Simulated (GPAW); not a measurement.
# BaTiO3: what the settings do to the optical spectrum

Aim: to see which settings the spectrum of BaTiO3 depends on, and what each costs. The cell comes from an older database entry, whose edges can differ from later determinations, mostly by under a per cent.

Calculated with GPAW 26.7.0; DFT, PBE, plane-wave PAW (GPAW data sets), scalar-relativistic, RPA, optical limit.

The database entry behind the starting cell differs from later determinations by our own check (c/a about 0.6 % short), so it need not match the best structure at ambient conditions.

**1. Starting point**

Symmetry: P4mm, No. 99, tetragonal system. Conventional cell: a = 4.000 Å, b = 4.000 Å, c = 4.018 Å, α = 90.00°, β = 90.00°, γ = 90.00°. Nearest to Ba lie 12 O at 2.79 to 2.88 Å. Nearest to Ti lie 6 O at 1.89 to 2.13 Å. O has 2 Ti at 2.00 Å and 4 Ba at 2.79 to 2.88 Å nearest. Nearest to O lie 2 Ti at 1.89 to 2.13 Å and 4 Ba at 2.83 Å. Farther neighbours and most contacts between anions are not listed.

Structure file:

```xyz
5
Lattice="3.9998 0.0000 0.0000 0.0000 3.9998 0.0000 0.0000 0.0000 4.0180" Properties=species:S:1:pos:R:3 pbc="T T T"
Ba    0.0000    0.0000    0.0000
Ti    1.9999    1.9999    1.9688
O     0.0000    1.9999    2.0773
O     1.9999    0.0000    2.0773
O     1.9999    1.9999    0.0763
```

**2. Bands for the response**

The response needs many more empty bands than the density does.

This step: DFT, PBE, plane-wave PAW (GPAW data sets), scalar-relativistic, bands at fixed density (GPAW 26.7.0).

The input, nscf.py:

```python
from ase.dft.bandgap import bandgap
from gpaw import GPAW, FermiDirac

calc = GPAW('gs.gpw').fixed_density(kpts={'size': (8, 8, 8), 'gamma': True}, nbands=62, convergence={'bands': 56},
                                    occupations=FermiDirac(0.001), txt='nscf.txt')
print('gap (eV)', bandgap(calc, output=None)[0])
print('direct gap (eV)', bandgap(calc, direct=True, output=None)[0])
print('top band over the Fermi level (eV)', min(calc.get_eigenvalues(kpt=k)[55] for k in range(len(calc.get_ibz_k_points()))) - calc.get_fermi_level())
calc.write('full.gpw', mode='all')
```

On the command line:

```console
$ OMP_NUM_THREADS=1 python nscf.py
```

Numbers of over 12 decimals in the logs are rounded to 6 here.

The program printed:

```text
Diagonalizing LCAO Hamiltonian
Converting LCAO to pw mode
convergence criteria:
- Maximum integral of absolute [eigenst]ate change: 4e-08 eV^2 / valence electron
maximum number of iterations: 150

SCF iterations
|iter     |      energy | eigst |  dens |
|iter:   1||             | +3.39 |       |
|iter:   2||             | +2.21 |       |
|iter:   3||             | +0.97 |       |
[...]
|iter:  12||             | -6.89 |       |
|iter:  13||             | -7.30 |       |
|iter:  14||             | -7.62c|       |
SCF steps: 14
  __  _  _
 | _ |_)|_||  |
 |__||  | ||/\| - 26.7.0

Versions:
  Python: 3.12.14
  ASE:    3.29.0
  Numpy:  2.5.5
  Scipy:  1.18.1
  Libxc:  7.0.0

Input parameters:
  mode=PW(ecut=550.0),
  convergence={'bands': 56},
  gpts=array([24, 24, 24]),
  kpts=MonkhorstPack(size=(8, 8, 8), gamma=True),
  maxiter=150,
  nbands=62,
  occupations=Occupations(name='fermi-dirac', width=0.001, fixmagmom=False),
  parallel={},
  xc=XC(name='PBE')

--- standard output ---
gap (eV) 1.810415
direct gap (eV) 2.082815
top band over the Fermi level (eV) 29.400415
```

Elapsed: 3 min, on 1 thread of Arm Neoverse V2, shared host; peak memory 0.35 GiB.

Read-outs, printed or worked out from the files:

| Property | Result |
| --- | --- |
| gap on the k-mesh | 1.810 eV |
| direct gap on the mesh | 2.083 eV |

**3. Dielectric function, RPA**

Local fields let the induced charge screen the field inside the cell, which as a rule lowers ε, most along directions where the density is uneven.

This step: DFT, PBE, plane-wave PAW (GPAW data sets), scalar-relativistic, RPA, optical limit (GPAW 26.7.0).

The input, df.py:

```python
from gpaw.response.df import DielectricFunction

df = DielectricFunction('full.gpw', frequencies={'type': 'nonlinear', 'domega0': 0.03, 'omega2': 8},
                        ecut=70,
                        eta=0.12,
                        nbands=56,
                        txt='df.txt')
for direction in ['x', 'z']:
    df.get_dielectric_function(xc='RPA', direction=direction, filename=f'df_{direction}.csv')
```

On the command line:

```console
$ OMP_NUM_THREADS=1 python df.py
```

The program printed:

```text
Using integrator: PointIntegrator
NonLinearFrequencyDescriptor(from 0.000 to 90.926 eV, 532 points)
Nonperiodic BCs:  [False False False]
Using integrator: PointIntegrator
NonLinearFrequencyDescriptor(from 0.000 to 90.926 eV, 532 points)
Nonperiodic BCs:  [False False False]

Calculating chi0 body with:
    Ground state adapter containing:
    Number of spins: 1
    Number of kpoints: 512
    Number of irreducible kpoints: 75
    Number of completely occupied states: 20
    Number of partially occupied states: 20

    Linear response parametrization:
    q_c: [0.0, 0.0, 0.0]
[...]
Calculating chi0 optical extensions with:
    Ground state adapter containing:
    Number of spins: 1
    Number of kpoints: 512
    Number of irreducible kpoints: 75
    Number of completely occupied states: 20
    Number of partially occupied states: 20

    Linear response parametrization:
    Number of frequency points: 532
    Planewave cutoff: 70.0
    Number of bands: 56
    Number of planewaves: 81
    Broadening (eta): 0.12
Integrating chi0 head and wings.

Symmetries of q_c:
    Direct symmetries (Uq -> q): 8
    Indirect symmetries (TUq -> q): 8
In total 16 allowed symmetries.

75 groups of equivalent kpoints. 85.3515625% reduction.

Integral kind: spectral function wings
```

It took 31 s on 1 thread; peak memory 0.46 GiB.

Numbers from this step:

```
electronic dielectric constant ε∞, mean over x, y and z (by symmetry where fewer were run) : 5.815
main peak of Im epsilon, first axis                                                        : 4.087 eV
```

Values under the direct gap are tails of Lorentzian lines. The Im ε by photon energy; read off at these points:

| photon energy (eV) | E ∥ x | E ∥ z |
| --- | --- | --- |
| 0.000 | 0 | 0 |
| 0.250 | 0.0128 | 0.00942 |
| 0.500 | 0.0264 | 0.0193 |
| 0.750 | 0.0419 | 0.0302 |
| 1.000 | 0.0606 | 0.0427 |
| 1.250 | 0.0854 | 0.0581 |
| 1.500 | 0.122 | 0.0783 |
| 1.750 | 0.189 | 0.107 |
| 2.000 | 0.401 | 0.157 |
| 2.250 | 0.782 | 0.291 |
| 2.500 | 1.41 | 0.586 |
| 2.750 | 2.40 | 1.15 |
| 3.000 | 3.30 | 1.84 |
| 3.250 | 3.74 | 2.26 |
| 3.500 | 5.29 | 4.15 |
| 3.750 | 4.98 | 4.40 |
| 4.000 | 7.16 | 6.20 |
| 4.068 | 7.53 | 6.46 |
| 4.250 | 7.19 | 5.97 |
| 4.500 | 5.74 | 5.81 |
| 4.750 | 4.13 | 4.67 |
| 5.000 | 3.80 | 4.07 |
| 5.250 | 3.23 | 3.56 |
| 5.500 | 2.71 | 3.20 |
| 5.750 | 2.53 | 3.15 |
| 6.000 | 3.13 | 2.94 |
| 6.250 | 3.12 | 3.53 |
| 6.500 | 2.91 | 3.28 |
| 6.750 | 3.88 | 3.77 |
| 7.000 | 4.26 | 4.59 |
| 7.210 | 4.81 | 5.29 |
| 7.250 | 4.78 | 5.27 |
| 7.500 | 4.07 | 4.61 |
| 7.750 | 3.65 | 4.32 |
| 8.000 | 3.48 | 3.57 |
| 8.250 | 3.93 | 4.38 |
| 8.500 | 4.51 | 4.76 |
| 8.750 | 4.34 | 4.57 |
| 9.000 | 4.56 | 4.94 |
| 9.250 | 4.08 | 4.35 |
| 9.500 | 3.66 | 3.83 |
| 9.750 | 3.73 | 3.89 |
| 10.000 | 3.71 | 3.72 |
| 10.250 | 3.46 | 3.30 |
| 10.448 | 4.07 | 3.98 |
| 10.500 | 4.02 | 3.83 |
| 10.750 | 2.92 | 2.80 |
| 11.000 | 2.58 | 2.58 |
| 11.250 | 2.69 | 2.72 |
| 11.500 | 2.33 | 2.29 |
| 11.750 | 2.25 | 2.15 |
| 12.000 | 1.77 | 1.85 |
| 12.250 | 1.44 | 1.49 |
| 12.500 | 1.29 | 1.29 |
| 12.750 | 0.998 | 1.00 |
| 13.000 | 0.864 | 0.872 |
| 13.250 | 0.840 | 0.831 |
| 13.500 | 0.710 | 0.745 |
| 13.750 | 0.698 | 0.765 |

**4. Scissors of 0.25 eV**

The gap is opened by hand; the transitions move up and the static response falls.

Changes to df.py since step 3:

```diff
@@ -6,2 +6,3 @@
                         nbands=56,
+                        eshift=0.25,
                         txt='df.txt')
```

On the command line:

```console
$ OMP_NUM_THREADS=1 python df.py
```

The program printed:

```text
Using integrator: PointIntegrator
NonLinearFrequencyDescriptor(from 0.000 to 90.926 eV, 532 points)
Nonperiodic BCs:  [False False False]
Using integrator: PointIntegrator
NonLinearFrequencyDescriptor(from 0.000 to 90.926 eV, 532 points)
Nonperiodic BCs:  [False False False]

Calculating chi0 body with:
    Ground state adapter containing:
    Number of spins: 1
    Number of kpoints: 512
    Number of irreducible kpoints: 75
    Number of completely occupied states: 20
    Number of partially occupied states: 20

    Linear response parametrization:
    q_c: [0.0, 0.0, 0.0]
[...]
Calculating chi0 optical extensions with:
    Ground state adapter containing:
    Number of spins: 1
    Number of kpoints: 512
    Number of irreducible kpoints: 75
    Number of completely occupied states: 20
    Number of partially occupied states: 20

    Linear response parametrization:
    Number of frequency points: 532
    Planewave cutoff: 70.0
    Number of bands: 56
    Number of planewaves: 81
    Broadening (eta): 0.12
Integrating chi0 head and wings.

Symmetries of q_c:
    Direct symmetries (Uq -> q): 8
    Indirect symmetries (TUq -> q): 8
In total 16 allowed symmetries.

75 groups of equivalent kpoints. 85.3515625% reduction.

Integral kind: spectral function wings
```

Elapsed: 31 s, on 1 thread; peak memory 0.47 GiB.

This step gave:

```
electronic dielectric constant ε∞, mean over x, y and z (by symmetry where fewer were run) : 5.617
main peak of Im epsilon, first axis                                                        : 4.340 eV
```

The runs together, line E ∥ x. The Im ε, E ∥ x by photon energy; read off at these points:

| photon energy (eV) | base run | scissors of 0.25 eV |
| --- | --- | --- |
| 0.00 | 0 | 0 |
| 0.50 | 0.0264 | 0.0216 |
| 1.00 | 0.0606 | 0.0483 |
| 1.50 | 0.122 | 0.0903 |
| 2.00 | 0.401 | 0.193 |
| 2.50 | 1.41 | 0.787 |
| 3.00 | 3.30 | 2.41 |
| 3.50 | 5.29 | 3.74 |
| 4.00 | 7.16 | 4.98 |
| 4.07 | 7.53 | 5.45 |
| 4.33 | 7.01 | 7.56 |
| 4.50 | 5.74 | 7.20 |
| 5.00 | 3.80 | 4.14 |
| 5.50 | 2.71 | 3.24 |
| 6.00 | 3.13 | 2.54 |
| 6.50 | 2.91 | 3.13 |
| 7.00 | 4.26 | 3.88 |
| 7.21 | 4.81 | 4.30 |
| 7.50 | 4.07 | 4.80 |
| 8.00 | 3.48 | 3.65 |
| 8.50 | 4.51 | 3.93 |
| 9.00 | 4.56 | 4.34 |
| 9.50 | 3.66 | 4.08 |
| 10.00 | 3.71 | 3.75 |
| 10.50 | 4.02 | 3.45 |
| 11.00 | 2.58 | 2.91 |
| 11.50 | 2.33 | 2.69 |
| 12.00 | 1.77 | 2.25 |
| 12.50 | 1.29 | 1.44 |
| 13.00 | 0.864 | 0.999 |
| 13.50 | 0.710 | 0.839 |

ε∞ goes from 5.81 to 5.62 and the main peak goes from 4.09 to 4.34 eV, at about the same cost with the bands' step included (this step alone took 31 s, against 31 s).

**5. Scissors of 0.5 eV**

Changes to df.py since step 4:

```diff
@@ -6,3 +6,3 @@
                         nbands=56,
-                        eshift=0.25,
+                        eshift=0.5,
                         txt='df.txt')
```

On the command line:

```console
$ OMP_NUM_THREADS=1 python df.py
```

The program printed:

```text
Using integrator: PointIntegrator
NonLinearFrequencyDescriptor(from 0.000 to 90.926 eV, 532 points)
Nonperiodic BCs:  [False False False]
Using integrator: PointIntegrator
NonLinearFrequencyDescriptor(from 0.000 to 90.926 eV, 532 points)
Nonperiodic BCs:  [False False False]

Calculating chi0 body with:
    Ground state adapter containing:
    Number of spins: 1
    Number of kpoints: 512
    Number of irreducible kpoints: 75
    Number of completely occupied states: 20
    Number of partially occupied states: 20

    Linear response parametrization:
    q_c: [0.0, 0.0, 0.0]
[...]
Calculating chi0 optical extensions with:
    Ground state adapter containing:
    Number of spins: 1
    Number of kpoints: 512
    Number of irreducible kpoints: 75
    Number of completely occupied states: 20
    Number of partially occupied states: 20

    Linear response parametrization:
    Number of frequency points: 532
    Planewave cutoff: 70.0
    Number of bands: 56
    Number of planewaves: 81
    Broadening (eta): 0.12
Integrating chi0 head and wings.

Symmetries of q_c:
    Direct symmetries (Uq -> q): 8
    Indirect symmetries (TUq -> q): 8
In total 16 allowed symmetries.

75 groups of equivalent kpoints. 85.3515625% reduction.

Integral kind: spectral function wings
```

It took 32 s on 1 thread; peak memory 0.47 GiB.

This step gave:

* electronic dielectric constant ε∞, mean over x, y and z (by symmetry where fewer were run): 5.439
* main peak of Im epsilon, first axis: 4.589 eV

The runs together, line E ∥ x. Im ε, E ∥ x against photon energy; read off at these points:

| photon energy (eV) | base run | scissors of 0.5 eV |
| --- | --- | --- |
| 0.000 | 0 | 0 |
| 0.250 | 0.0128 | 0.00878 |
| 0.500 | 0.0264 | 0.0180 |
| 0.750 | 0.0419 | 0.0280 |
| 1.000 | 0.0606 | 0.0394 |
| 1.250 | 0.0854 | 0.0531 |
| 1.500 | 0.122 | 0.0705 |
| 1.750 | 0.189 | 0.0941 |
| 2.000 | 0.401 | 0.130 |
| 2.250 | 0.782 | 0.196 |
| 2.500 | 1.41 | 0.407 |
| 2.750 | 2.40 | 0.790 |
| 3.000 | 3.30 | 1.42 |
| 3.250 | 3.74 | 2.41 |
| 3.500 | 5.29 | 3.31 |
| 3.750 | 4.98 | 3.75 |
| 4.000 | 7.16 | 5.29 |
| 4.068 | 7.53 | 5.18 |
| 4.250 | 7.19 | 4.98 |
| 4.500 | 5.74 | 7.17 |
| 4.607 | 4.93 | 7.55 |
| 4.750 | 4.13 | 7.20 |
| 5.000 | 3.80 | 5.75 |
| 5.250 | 3.23 | 4.13 |
| 5.500 | 2.71 | 3.81 |
| 5.750 | 2.53 | 3.24 |
| 6.000 | 3.13 | 2.72 |
| 6.250 | 3.12 | 2.54 |
| 6.500 | 2.91 | 3.14 |
| 6.750 | 3.88 | 3.12 |
| 7.000 | 4.26 | 2.92 |
| 7.210 | 4.81 | 3.57 |
| 7.250 | 4.78 | 3.89 |
| 7.500 | 4.07 | 4.25 |
| 7.750 | 3.65 | 4.78 |
| 8.000 | 3.48 | 4.06 |
| 8.250 | 3.93 | 3.65 |
| 8.500 | 4.51 | 3.49 |
| 8.750 | 4.34 | 3.93 |
| 9.000 | 4.56 | 4.50 |
| 9.250 | 4.08 | 4.34 |
| 9.500 | 3.66 | 4.56 |
| 9.750 | 3.73 | 4.08 |
| 10.000 | 3.71 | 3.65 |
| 10.250 | 3.46 | 3.74 |
| 10.448 | 4.07 | 3.86 |
| 10.500 | 4.02 | 3.71 |
| 10.750 | 2.92 | 3.47 |
| 11.000 | 2.58 | 4.00 |
| 11.250 | 2.69 | 2.92 |
| 11.500 | 2.33 | 2.59 |
| 11.750 | 2.25 | 2.69 |
| 12.000 | 1.77 | 2.34 |
| 12.250 | 1.44 | 2.25 |
| 12.500 | 1.29 | 1.78 |
| 12.750 | 0.998 | 1.44 |
| 13.000 | 0.864 | 1.29 |
| 13.250 | 0.840 | 1.00 |
| 13.500 | 0.710 | 0.867 |
| 13.750 | 0.698 | 0.839 |

ε∞ goes from 5.81 to 5.44 and the main peak goes from 4.09 to 4.59 eV, at about the same cost with the bands' step included (this step alone took 32 s, against 31 s).

**6. Scissors of 0.75 eV**

A scissors shift moves all empty bands up rigidly, as a cheap stand-in for the quasiparticle correction.

Changes to df.py since step 5:

```diff
@@ -6,3 +6,3 @@
                         nbands=56,
-                        eshift=0.5,
+                        eshift=0.75,
                         txt='df.txt')
```

On the command line:

```console
$ OMP_NUM_THREADS=1 python df.py
```

The program printed:

```text
Using integrator: PointIntegrator
NonLinearFrequencyDescriptor(from 0.000 to 90.926 eV, 532 points)
Nonperiodic BCs:  [False False False]
Using integrator: PointIntegrator
NonLinearFrequencyDescriptor(from 0.000 to 90.926 eV, 532 points)
Nonperiodic BCs:  [False False False]

Calculating chi0 body with:
    Ground state adapter containing:
    Number of spins: 1
    Number of kpoints: 512
    Number of irreducible kpoints: 75
    Number of completely occupied states: 20
    Number of partially occupied states: 20

    Linear response parametrization:
    q_c: [0.0, 0.0, 0.0]
[...]
Calculating chi0 optical extensions with:
    Ground state adapter containing:
    Number of spins: 1
    Number of kpoints: 512
    Number of irreducible kpoints: 75
    Number of completely occupied states: 20
    Number of partially occupied states: 20

    Linear response parametrization:
    Number of frequency points: 532
    Planewave cutoff: 70.0
    Number of bands: 56
    Number of planewaves: 81
    Broadening (eta): 0.12
Integrating chi0 head and wings.

Symmetries of q_c:
    Direct symmetries (Uq -> q): 8
    Indirect symmetries (TUq -> q): 8
In total 16 allowed symmetries.

75 groups of equivalent kpoints. 85.3515625% reduction.

Integral kind: spectral function wings
```

Run time: 31 s. Hardware: 1 thread; peak memory 0.47 GiB.

Read-outs, printed or worked out from the files:

| Item | Value |
| --- | --- |
| electronic dielectric constant ε∞, mean over x, y and z (by symmetry where fewer were run) | 5.277 |
| main peak of Im epsilon, first axis | 4.841 eV |

The runs together, line E ∥ x. Im ε, E ∥ x against photon energy; read off at these points:

| photon energy (eV) | base run | scissors of 0.75 eV |
| --- | --- | --- |
| 0.000 | 0 | 0 |
| 0.250 | 0.0128 | 0.00744 |
| 0.500 | 0.0264 | 0.0152 |
| 0.750 | 0.0419 | 0.0235 |
| 1.000 | 0.0606 | 0.0328 |
| 1.250 | 0.0854 | 0.0436 |
| 1.500 | 0.122 | 0.0569 |
| 1.750 | 0.189 | 0.0738 |
| 2.000 | 0.401 | 0.0972 |
| 2.250 | 0.782 | 0.133 |
| 2.500 | 1.41 | 0.199 |
| 2.750 | 2.40 | 0.409 |
| 3.000 | 3.30 | 0.793 |
| 3.250 | 3.74 | 1.42 |
| 3.500 | 5.29 | 2.42 |
| 3.750 | 4.98 | 3.31 |
| 4.000 | 7.16 | 3.76 |
| 4.068 | 7.53 | 4.07 |
| 4.250 | 7.19 | 5.30 |
| 4.500 | 5.74 | 5.00 |
| 4.750 | 4.13 | 7.16 |
| 4.840 | 3.73 | 7.58 |
| 5.000 | 3.80 | 7.20 |
| 5.250 | 3.23 | 5.76 |
| 5.500 | 2.71 | 4.14 |
| 5.750 | 2.53 | 3.81 |
| 6.000 | 3.13 | 3.25 |
| 6.250 | 3.12 | 2.72 |
| 6.500 | 2.91 | 2.53 |
| 6.750 | 3.88 | 3.14 |
| 7.000 | 4.26 | 3.13 |
| 7.210 | 4.81 | 2.96 |
| 7.250 | 4.78 | 2.91 |
| 7.500 | 4.07 | 3.89 |
| 7.750 | 3.65 | 4.27 |
| 7.966 | 3.49 | 4.81 |
| 8.000 | 3.48 | 4.78 |
| 8.250 | 3.93 | 4.06 |
| 8.500 | 4.51 | 3.65 |
| 8.750 | 4.34 | 3.49 |
| 9.000 | 4.56 | 3.94 |
| 9.250 | 4.08 | 4.50 |
| 9.500 | 3.66 | 4.34 |
| 9.750 | 3.73 | 4.58 |
| 10.000 | 3.71 | 4.08 |
| 10.250 | 3.46 | 3.66 |
| 10.448 | 4.07 | 3.69 |
| 10.500 | 4.02 | 3.75 |
| 10.750 | 2.92 | 3.72 |
| 11.000 | 2.58 | 3.46 |
| 11.250 | 2.69 | 4.07 |
| 11.500 | 2.33 | 2.93 |
| 11.750 | 2.25 | 2.59 |
| 12.000 | 1.77 | 2.69 |
| 12.250 | 1.44 | 2.34 |
| 12.500 | 1.29 | 2.25 |
| 12.750 | 0.998 | 1.78 |
| 13.000 | 0.864 | 1.44 |
| 13.250 | 0.840 | 1.29 |
| 13.500 | 0.710 | 1.00 |
| 13.750 | 0.698 | 0.868 |

ε∞ goes from 5.81 to 5.28 and the main peak goes from 4.09 to 4.84 eV, at about the same cost with the bands' step included (this step alone took 31 s, against 31 s).

(Part 1 of 2 ends here.)

[Machine, clock and banner lines and Python warnings are left out of the logs.]

[Logs are printed without paths, hosts, clocks, repeated set-up lines and the standing remarks that a program may print on its own settings, such as how far it seeks lower states.]

[Hosts, paths, dates, database ids (printed as entryN), source tags and the programs' standing remarks are cut or masked in the printed files.]
